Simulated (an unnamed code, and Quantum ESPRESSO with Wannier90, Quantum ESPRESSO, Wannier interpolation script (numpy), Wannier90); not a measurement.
## NbRu: Hall conductivities by two programs

The same cell of NbRu goes through two programs. Which numbers are robust?

Program: unnamed code, and Quantum ESPRESSO with Wannier90. Level of theory: PBE, plane waves, spinors with spin–orbit coupling; Wannier interpolation. Results are calculated unless marked as measured.

This is a report of a sequence of runs, with most program output left out.

## (1) Starting point

The structure is tetragonal, space group P4/mmm (No. 123). Conventional cell: a = 3.000 Å, b = 3.000 Å, c = 3.380 Å, α = 90.00°, β = 90.00°, γ = 90.00°. Nearest to Nb lie 8 Ru at 2.71 Å and 4 Nb at 3.00 Å. Ru has 8 Nb at 2.71 Å and 4 Ru at 3.00 Å nearest. Farther neighbours are not listed.

As a file:

```cif
data_structure
_symmetry_space_group_name_H-M 'P 1'
_symmetry_Int_Tables_number 1
_cell_length_a 3.0000
_cell_length_b 3.0000
_cell_length_c 3.3800
_cell_angle_alpha 90.000
_cell_angle_beta 90.000
_cell_angle_gamma 90.000
_cell_volume 30.42
loop_
_atom_site_label
_atom_site_type_symbol
_atom_site_fract_x
_atom_site_fract_y
_atom_site_fract_z
_atom_site_occupancy
Nb1 Nb 0.00000 0.00000 0.00000 1
Ru2 Ru 0.50000 0.50000 0.50000 1
```

The cell is taken from the Crystallography Open Database. 

## (2) SCF on spinors, the unnamed code

A spin Hall current needs spin–orbit coupling here, so the states are spinors from the start. The run fixes the density and the energy scale for the windows of the Wannier step. A path through the zone is solved too, as a test for the model.

input.yaml reads:

```yaml
crystal:
  lattice:
    - [3.0, 0.0, 0.0]
    - [0.0, 3.0, 0.0]
    - [0.0, 0.0, 3.38]
  atoms:
    - { symbol: Nb, position: [0.0, 0.0, 0.0] }
    - { symbol: Ru, position: [0.5, 0.5, 0.5] }
kpoints:
  mp_grid: { grid: [7, 7, 6] }
  band_path:
    path:
      - [0.0, 0.0, 0.0]
      - [0.0, 0.5, 0.0]
      - [0.5, 0.5, 0.0]
      - [0.0, 0.0, 0.0]
      - [0.0, 0.0, 0.5]
      - [0.0, 0.5, 0.5]
    npoints: 15
scf:
  occupations: { method: fermi_dirac, width: 0.05 }
  n_extra_bands: 25
  max_iter: 120
hamiltonian:
  xc: pbe
magnetization:
  noncollinear: true
  spin_orbit: true
output:
  write_bands: true
  eigenvalues: true
checkpoint:
  write: ck
```

Command:

```sh
dft run input.yaml --threads 2 --pin off --max-ram 6144MiB --backend cpu --events-out ev --progress --plain --runs-dir out
```

Wall time 13 s (2 threads of Arm Neoverse V2, shared host); peak memory 0.45 GiB; 25 s of CPU time.

Numbers from this step:

| Quantity | Value |
| --- | --- |
| Fermi energy | 21.71 eV |

The run, held to time reversal, converged; its Fermi energy lies at 21.71 eV on this program's zero.

## (3) Wannier functions

The dense sums are done on a tight-binding model made from this coarse mesh. The frozen window covers the Fermi energy, where the model has to be best; the outer window reaches high to give the trial orbitals states to project on.

Trial orbitals: Nb 5s, Nb 5p, Nb 4d, Ru 5s, Ru 5p and Ru 4d (36 spinor functions). The windows are counted from the Fermi energy of the run before: outer to 40.5 eV above it, frozen to 3.0 eV.

input.yaml, the sections that differ from step 2:

```yaml
kpoints:
  mp_grid: { grid: [7, 7, 6] }
checkpoint:
  read: ck
output:
  wannier:
    kmesh: [5, 5, 4]
    projections:
      - { species: Nb, l: s, shell: 5 }
      - { species: Nb, l: p, shell: 5 }
      - { species: Nb, l: d, shell: 4 }
      - { species: Ru, l: s, shell: 5 }
      - { species: Ru, l: p, shell: 5 }
      - { species: Ru, l: d, shell: 4 }
    seedname: w
    disentanglement:
      window: [14.07, 62.24]
      frozen_window: [14.07, 24.71]
      conv_tol: 1.0e-07
      mix: 1.0
    minimise: true
    conv_tol: 1.0e-05
    max_iter: 1500
    write_tb: true
# crystal, scf, hamiltonian, magnetization: as in step 2
```

Wall time 51 s (2 threads); peak memory 0.82 GiB.

This step gave:

| Property | Result |
| --- | --- |
| gauge-invariant spread | 32.42 Å² |
| total spread | 38.40 Å² |
| line searches of the spread | 33 |
| subspace iterations | 169 |
| mean miss of frozen states between mesh points | 0.004070 eV |

The run warns that some states missed the solver's threshold; the test on the path below shows whether that reached the model.

## (4) Interpolation on dense meshes

Now the model is summed over the zone. Several meshes show the convergence; the finer ones use the symmetry of the state to skip equivalent points.

A script picks the subspace from the projections, lowers the spread by a short descent, and takes spin and orbital operators from the orthonormalised projections. Pairs of states closer than 0.02 eV are damped in the spin and orbital sums (the key broadening serves the optics alone). Meshes are rounded to multiples of the Wannier mesh, and the results are averaged over the point group, which imposes its zeros and equalities. The tops of the windows are set anew from the energies on the Wannier mesh. 

berry.in reads:

```
seed = w
model = projections
fermi_energy = 21.71089
temperature = 300
threads = 2
electrons = 13
meshes = 20 20 16  40 40 32  60 60 48
reduce_mesh = true
outer_window = 14.07 60.57
frozen_window = 14.07 24.71
subspace_iterations = 15
spread_steps = 150
start = atomic
broadening = 0.1
bands_file = bands.tsv
path = 0 0 0  0 0.5 0  0.5 0.5 0  0 0 0  0 0 0.5  0 0.5 0.5
check_window = 1.5
```

Command:

```sh
python berry.py berry.in
```

The job ended after 68 s (2 threads; peak memory 0.45 GiB; 1.9 min of CPU time).

The model follows the run's bands within 1.5 eV of the Fermi energy to 41 meV r.m.s. and 234 meV at worst, inside the 50 and 400 meV that were set as limits.

On the meshes from coarse to fine the spin Hall component z:xy at 300 K reads 55, 70 and 41 (hbar/e) S/cm. The last step changes it by about 69 %, so the sum is not converged.

T = 300 K, mesh [60, 60, 48]. Table of spin Hall conductivity by shift of the Fermi energy, zero at the neutral filling; values in (hbar/e) S/cm:

```
shift of the Fermi energy (eV)   z:xy   x:yz   y:zx
                         -1.50  -19.1   13.3  -21.9
                         -1.35   39.5   51.3   83.9
                         -1.20  -84.4   85.3    164
                         -1.05  -83.1    184    182
                         -0.95  -40.3    205    163
                         -0.80  -10.5    345    328
                         -0.65   23.7    609    580
                         -0.50   31.5    281    270
                         -0.35   46.4    169    158
                         -0.20   50.1    109   85.8
                         -0.05   46.7   87.1    101
                          0.00   41.3   78.3   97.9
                          0.05   32.6   70.9   96.4
                          0.20     57   24.3   59.5
                          0.35    107   -1.5   17.1
                          0.50    136   -235   -227
                          0.65    168   -128   -131
                          0.80    599   43.4   54.5
                          0.95    595   53.2   79.1
                          1.05    463  -17.6   65.5
                          1.20    420   -147  -30.5
                          1.35    459   -144  -66.8
                          1.50    440     89    142
```

## (5) Self-consistent run, Quantum ESPRESSO

The second program starts from the same cell.

scf.in reads:

```
&control
  calculation = 'scf', prefix = 'w', outdir = './tmp', pseudo_dir = './pseudo'
/
&system
  ibrav = 0, nat = 2, ntyp = 2
  ecutwfc = 71
  occupations = 'smearing', smearing = 'fd', degauss = 0.003675
  nbnd = 55
  noncolin = .true., lspinorb = .true.
/
&electrons
  conv_thr = 1e-09, mixing_beta = 0.4, mixing_mode = 'plain', electron_maxstep = 100
/
CELL_PARAMETERS angstrom
 3.00000000 0.00000000 0.00000000
 0.00000000 3.00000000 0.00000000
 0.00000000 0.00000000 3.38000000
ATOMIC_SPECIES
 Nb 1.0 Nb.upf
 Ru 1.0 Ru.upf
ATOMIC_POSITIONS crystal
 Nb 0.00000000 0.00000000 0.00000000
 Ru 0.50000000 0.50000000 0.50000000
K_POINTS automatic
 7 7 6 0 0 0
```

Command:

```sh
OMP_NUM_THREADS=1 mpirun -n 2 pw.x -nk 2 -in scf.in > scf.out
```

This step gave:

```yaml
fermi_energy: 21.93 eV
```

The run, held to time reversal, converged; its Fermi energy lies at 21.93 eV on this program's zero.

## (6) Non-self-consistent run

This interface needs every point of a uniform mesh, without symmetry, and many empty states for the outer window.

nscf.in reads:

```
&control
  calculation = 'nscf', prefix = 'w', outdir = './tmp', pseudo_dir = './pseudo', verbosity = 'low'
/
&system
  ibrav = 0, nat = 2, ntyp = 2
  ecutwfc = 71
  occupations = 'smearing', smearing = 'fd', degauss = 0.003675
  nbnd = 90
  noncolin = .true., lspinorb = .true.
  nosym = .true., noinv = .true.
/
&electrons
  conv_thr = 1e-09, mixing_beta = 0.4, mixing_mode = 'plain', electron_maxstep = 100, diago_full_acc = .true.
/
CELL_PARAMETERS angstrom
 3.00000000 0.00000000 0.00000000
 0.00000000 3.00000000 0.00000000
 0.00000000 0.00000000 3.38000000
ATOMIC_SPECIES
 Nb 1.0 Nb.upf
 Ru 1.0 Ru.upf
ATOMIC_POSITIONS crystal
 Nb 0.00000000 0.00000000 0.00000000
 Ru 0.50000000 0.50000000 0.50000000
K_POINTS crystal
100
 0.0000000000 0.0000000000 0.0000000000 0.01000000
 0.0000000000 0.0000000000 0.2500000000 0.01000000
 0.0000000000 0.0000000000 0.5000000000 0.01000000
 ... (the rest of the uniform mesh)
```

Command:

```sh
OMP_NUM_THREADS=1 mpirun -n 2 pw.x -nk 2 -in nscf.in > nscf.out
```

## (7) The interface to Wannier90

Overlaps between neighbouring points give spreads and the position operator; the spin matrices serve the spin current.

pw2wan.in reads:

```
&inputpp
  outdir = './tmp', prefix = 'w', seedname = 'w'
  write_mmn = .true., write_amn = .true., write_spn = .true., spn_formatted = .true.
/
```

Command:

```sh
OMP_NUM_THREADS=1 mpirun -n 2 pw2wannier90.x -in pw2wan.in > pw2wannier90.out
```

## (8) Wannier90

The subspace is chosen for smoothness across the zone with the frozen states kept; with no localisation steps the functions are the projections of the trial orbitals on that subspace.

w.win reads:

```
num_wann = 36
num_bands = 74
exclude_bands = 1-16
dis_win_max = 64.08
dis_froz_max = 24.93
dis_num_iter = 100
dis_conv_tol = 1e-7
dis_mix_ratio = 0.8
num_iter = 0
conv_tol = 1e-6
conv_window = 4
num_print_cycles = 50
guiding_centres = true
spinors = true
spn_formatted = true
write_u_matrices = true
begin projections
f=0.000000,0.000000,0.000000:s;p;d
f=0.500000,0.500000,0.500000:s;p;d
end projections
begin unit_cell_cart
ang
 3.00000000 0.00000000 0.00000000
 0.00000000 3.00000000 0.00000000
 0.00000000 0.00000000 3.38000000
end unit_cell_cart
begin atoms_frac
Nb 0.00000000 0.00000000 0.00000000
Ru 0.50000000 0.50000000 0.50000000
end atoms_frac
mp_grid = 5 5 4
begin kpoints
 0.0000000000 0.0000000000 0.0000000000
 0.0000000000 0.0000000000 0.2500000000
 0.0000000000 0.0000000000 0.5000000000
 ... (the rest of the uniform mesh)
end kpoints
```

Command:

```sh
OMP_NUM_THREADS=1 mpirun -n 2 wannier90.x w > wannier90.out
```

Wannier90's subspace iteration was stopped at its cap, which is common practice; the check of the interpolation is the first test of the model.

This step gave:

* gauge-invariant spread: 32.00 Å²
* diagonal spread: 2.90e-4 Å²
* off-diagonal spread: 22.28 Å²
* total spread: 54.28 Å²

Interpolated by postw90 (geninterp) along a path through the zone, the model misses the run's bands near the Fermi energy by 25 meV r.m.s. (158 meV at most).

## (9) Interpolation on dense meshes

The same sums are made on Wannier90's model.

A script takes Wannier90's subspace and gauge as they are, with no iterations of its own, and reads the exact spin matrices. Pairs of states closer than 0.02 eV are damped in the spin and orbital sums (the key broadening serves the optics alone). Meshes are rounded to multiples of the Wannier mesh, and the results are averaged over the point group, which imposes its zeros and equalities. The key l_leaves_out drops the listed p shells from the orbital operator. 

berry.in reads:

```
seed = w
model = wannier90
reduce_mesh = true
fermi_energy = 21.92564
temperature = 300
threads = 2
electrons = 13
meshes = 20 20 16  40 40 32  60 60 48
outer_window = 14.24 64.08
frozen_window = 14.24 24.93
l_leaves_out = 2 5  # p shells of the metals
broadening = 0.1
```

Command:

```sh
python berry.py berry.in
```

Run time: 50 s. Hardware: 2 threads; peak memory 0.45 GiB; 97 s of CPU time.

The model follows the run's bands within 1.5 eV of the Fermi energy to 25 meV r.m.s. and 158 meV at worst, inside the 50 and 400 meV that were set as limits.

On the meshes from coarse to fine the spin Hall component z:xy at 300 K reads 95, 72 and 62 (hbar/e) S/cm. The last step changes it by about 16 %, so the sum is not converged.

## (10) The two chains compared

Potentials: PAW in the unnamed code, norm-conserving in Quantum ESPRESSO. Cutoffs 420 and 966 eV, self-consistent meshes 7×7×6 and 7×7×6, smearing 0.05 and 0.05 eV.

```
                                              quantity  unnamed  Quantum ESPRESSO
                spin Hall conductivity ((hbar/e) S/cm)       41                62
miss along the path near the Fermi energy, r.m.s. (eV)  0.04101            0.0246
```

The runs together, line x:yz. Table of spin Hall conductivity, x:yz by shift of the Fermi energy, zero at the neutral filling; values in (hbar/e) S/cm:

```
shift of the Fermi energy (eV)  unnamed  Quantum ESPRESSO
                         -1.50    13.3              12.6
                         -1.35    51.3              49.2
                         -1.20    85.3              84.1
                         -1.05     184               182
                         -0.95     205               214
                         -0.80     345               447
                         -0.65     609               546
                         -0.50     281               269
                         -0.35     169               165
                         -0.20     109               113
                         -0.05    87.1              85.1
                          0.00    78.3                63
                          0.05    70.9              36.5
                          0.20    24.3              -6.4
                          0.35    -1.5              14.8
                          0.50    -235              -190
                          0.65    -128              -123
                          0.80    43.4              26.6
                          0.95    53.2              57.7
                          1.05   -17.6              19.6
                          1.20    -147              -143
                          1.35    -144              -169
                          1.50      89             -35.5
```

## (11) Outcome

```yaml
spin_hall_conductivity_dft: 41 (hbar/e) S/cm
spin_hall_conductivity_quantum_espresso: 62 (hbar/e) S/cm
```

In words: The spin Hall conductivities, 41 and 62, differ by 34 % of the larger, which lies inside the last mesh step of the sums (28), so no difference between the programs is shown. In doubt for the unnamed code: the spin Hall value (not converged in the mesh). In doubt for Quantum ESPRESSO: the spin Hall value (not converged in the mesh). Over the scan the two curves (x:yz) lie furthest apart at a shift of 1.50 eV (89 against -35.5), which is 20 % of the larger curve's peak. Both models are summed by one script on like meshes, so this tests the states and the Wannier functions, not the sum. The spin operators differ too: projected for the unnamed code, exact for Quantum ESPRESSO. postw90, at 0 K, on coarse meshes and at the typed Fermi energy, gives a spin Hall component z:xy of 106 on 15×15×12; sums at 0 K on such meshes scatter, so these are rough checks. Only the intrinsic part is computed; wherever there are carriers, scattering adds side-jump and skew parts of either sign.

[Logs and program files are shortened in this print: banners, set-up blocks, solver, clock and traceback lines can be left out without a mark of their own.]

[Logs are printed without paths, hosts, clocks, repeated set-up lines and the standing remarks that a program may print on its own settings, such as how far it seeks lower states.]

[Hosts, paths, dates, database ids (printed as entryN), source tags and the programs' standing remarks are cut or masked in the printed files.]

[Where a cell is said to come from a database of computed structures, the database is the Materials Project.]

[Lattice constants of own cells that a recipe calls measured were typed without a cited source.]

[This study's Quantum ESPRESSO runs used version 7.5.]
